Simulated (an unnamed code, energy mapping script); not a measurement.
# Calculated records

```
EuMn2As2: energy mapping under PBEsol+U (6 eV)
1.0
     4.28700    0.00000    0.00000
    -2.14350    3.71265    0.00000
     0.00000    0.00000    7.22500
Eu Mn As
1 2 2
Direct
  0.00000 0.00000 0.00000
  0.33333 0.66667 0.62000
  0.66667 0.33333 0.38000
  0.33333 0.66667 0.26000
  0.66667 0.33333 0.74000
# method: PBEsol with U = 6 eV on Eu f, ortho-atomic projectors (and 2 further levels or steps)
# program: the unnamed code and energy mapping script 1
# settings of one run: cutoff 420 eV, 12×12×6 k-mesh, Fermi-Dirac occupations, smearing width 0.1 eV, collinear spin, starting moments 7 3.5 -3.5 0 0 μB
# notes: The run is spin-polarised, with a total moment of 7.01 μB a cell. The program’s warnings: filled band counts differ across k points. Level: PBEsol with U = 6 eV on Eu f, ortho-atomic projectors. The state is ferrimagnetic; only a few collinear orders were tried. Couplings are for E = −Σ J e·e over ordered pairs of unit vectors. The fit is in doubt: some orders are gapless and others have a gap. The couplings are then rough, the small ones most of all.
# lowest order tried: uncompensated ++− in cell A
# largest fitted value (a combination of shells), Mn–Mn at 3.02 Å: -60.0 meV
# ordering temperature, mean field: 892 K
# heat-capacity peak, Monte Carlo: 221 K
```

```
Spin model of MnSi from collinear orders
1.0
     4.54800    0.00000    0.00000
     0.00000    4.54800    0.00000
     0.00000    0.00000    4.54800
Mn Si
4 4
Direct
  0.13800 0.13800 0.13800
  0.36200 0.86200 0.63800
  0.63800 0.36200 0.86200
  0.86200 0.63800 0.36200
  0.84600 0.84600 0.84600
  0.65400 0.15400 0.34600
  0.34600 0.65400 0.15400
  0.15400 0.34600 0.65400
# method: r²SCAN (and 2 further levels or steps)
# program: the unnamed code and energy mapping script 1
# settings of one run: cutoff 500 eV, 10×10×10 k-mesh, Fermi-Dirac occupations, smearing width 0.1 eV, collinear spin, starting moments 3.5 3.5 3.5 3.5 0 0 0 0 μB
# notes: The database entry behind the starting cell differs from later determinations by our own check (0.1 to 0.3 % short, probably kX units). In doubt: warnings of the run leave room for a lower electronic state (unnamed code), so energies may not be the lowest and differences between runs may mislead. The run is spin-polarised, with a total moment of 8.01 μB a cell. The program’s warnings: stability check not made. Level: r²SCAN. The state is ferromagnetic; only a few collinear orders were tried. Couplings are for E = −Σ J e·e over ordered pairs of unit vectors. In the fitted orders moments change by up to 84 % against the parallel run of the same cell, so a model of fixed spins is doubtful here. [rest of the remark cut]
# lowest order tried: parallel
# largest fitted value (a combination of shells), Mn–Mn at 2.79 Å: 16.3 meV
```

```
EuMn2As2: exchange couplings from total energies
1.0
     4.28700    0.00000    0.00000
    -2.14350    3.71265    0.00000
     0.00000    0.00000    7.22500
Eu Mn As
1 2 2
Direct
  0.00000 0.00000 0.00000
  0.33333 0.66667 0.62000
  0.66667 0.33333 0.38000
  0.33333 0.66667 0.26000
  0.66667 0.33333 0.74000
# method: PBE with U = 6 eV on Eu f, ortho-atomic projectors (and 4 further levels or steps)
# program: the unnamed code and energy mapping script 1
# settings of one run: cutoff 420 eV, 12×12×6 k-mesh, Fermi-Dirac occupations, smearing width 0.1 eV, collinear spin, starting moments 7 3.5 -3.5 0 0 μB
# notes: The run is spin-polarised, with a total moment of 7.01 μB a cell. The program’s warnings: filled band counts differ across k points. Level: PBE with U = 6 eV on Eu f, ortho-atomic projectors. The state is ferrimagnetic; only a few collinear orders were tried. Couplings are for E = −Σ J e·e over ordered pairs of unit vectors. The fit is in doubt: some orders are gapless and others have a gap. The couplings are then rough, the small ones most of all.
# lowest order tried: uncompensated ++− in cell A
# largest fitted value (a combination of shells), Mn–Mn at 3.02 Å: -61.5 meV
# ordering temperature, mean field: 905 K
# heat-capacity peak, Monte Carlo: 218 K
```

```
GdPd3: J from the energies of magnetic orders
1.0
    -4.08000    0.00000   -4.08000
     0.00000   -4.08000   -4.08000
    -4.08000   -4.08000    0.00000
Gd Pd
2 6
Direct
  0.50000 0.50000 0.50000
  0.00000 0.00000 0.00000
  0.50000 0.00000 0.50000
  0.00000 0.50000 0.00000
  0.00000 0.50000 0.50000
  0.50000 0.00000 0.00000
  0.50000 0.50000 0.00000
  0.00000 0.00000 0.50000
# method: PBEsol (and 4 further levels or steps)
# program: the unnamed code and energy mapping script 1
# settings of one run: cutoff 420 eV, 9×9×9 k-mesh, Fermi-Dirac occupations, smearing width 0.1 eV, collinear spin, starting moments 7 -7 0 0 0 0 0 0 μB
# notes: The database entry behind the starting cell differs from later determinations by our own check (about 0.3 % short). Level: PBEsol. The state is antiferromagnetic; only a few collinear orders were tried. Couplings are for E = −Σ J e·e over ordered pairs of unit vectors. Every order is gapless on its mesh at this level. In a metal exchange reaches farther, and a short model of fixed moments is less apt. The fit is in doubt: the parallel runs differ by 3.2 meV between cells, so mesh or basis is not converged. The couplings are then rough, the small ones most of all.
# lowest order tried: compensated +− in cell A
# largest fitted value, Gd–Gd at 4.08 Å: -0.300 meV
# ordering temperature, mean field: 12.5 K
# heat-capacity peak, Monte Carlo: 7.3 K
```

Measured cost of this study's runs, whether or not they are used above (unnamed code), all on 1 × NVIDIA GB200 (shared by up to 2 runs) with 8 threads of Arm Neoverse V2, shared host:

| run | level | formula | atoms | k-mesh | cutoff | runs | wall time |
| --- | --- | --- | --- | --- | --- | --- | --- |
| SCF and linear-response U | PBEsol+U, spin-polarised | GdPd3 | 8 | 4×4×4 | 420 eV | 1 | 15 s |
| SCF | PBEsol+U, spin-polarised | GdPd3 | 8 | 11×8×8 to 9×9×9 | 420 eV | 6 | 3.1 to 4.8 s each |
| SCF | PBEsol+U, spin-polarised | GdPd3 | 12 | 11×11×4 to 11×8×8 | 420 eV | 4 | 6 to 19 s each |
| SCF | PBEsol, spin-polarised | GdPd3 | 8 | 11×8×8 to 9×9×9 | 420 eV | 6 | 3.8 to 5.2 s each |
| SCF | PBEsol, spin-polarised | GdPd3 | 12 | 11×11×4 to 11×8×8 | 420 eV | 4 | 7.3 to 13 s each |
| SCF and linear-response U | PBEsol+U, spin-polarised | EuMn2As2 | 5 | 8×8×4 | 420 eV | 1 | 28 s |
| SCF | PBEsol+U, spin-polarised | EuMn2As2 | 5 | 12×12×6 | 420 eV | 3 | 2.5 to 2.7 s each |
| SCF | PBEsol+U, spin-polarised | EuMn2As2 | 10 | 11×7×11 | 420 eV | 5 | 17 to 27 s each |
| SCF | PBE+U, spin-polarised | EuMn2As2 | 5 | 12×12×6 | 420 eV | 3 | 2.5 to 2.7 s each |
| SCF | PBE+U, spin-polarised | EuMn2As2 | 10 | 11×7×11 | 420 eV | 5 | 20 to 32 s each |
| SCF | PBEsol, spin-polarised | MnSi | 8 | 10×10×10 | 420 eV | 3 | 3.6 to 16 s each |
| SCF | PBEsol, spin-polarised | MnSi | 16 | 10×7×7 to 10×10×5 | 420 eV | 6 | 11 s to 5.3 min each |
| SCF | r2SCAN, spin-polarised | MnSi | 8 | 10×10×10 | 500 eV | 3 | 4.5 s to 2.9 min each |
| SCF | r2SCAN, spin-polarised | MnSi | 16 | 10×7×7 to 10×10×5 | 500 eV | 2 | 21 to 26 s each |

[Logs and program files are shortened in this print: banners, set-up blocks, solver, clock and traceback lines can be left out without a mark of their own.]

[Logs are printed without paths, hosts, clocks, repeated set-up lines and the standing remarks that a program may print on its own settings, such as how far it seeks lower states.]

[Hosts, paths, dates, database ids (printed as entryN), source tags and the programs' standing remarks are cut or masked in the printed files.]

[Where a cell is said to come from a database of computed structures, the database is the Materials Project.]
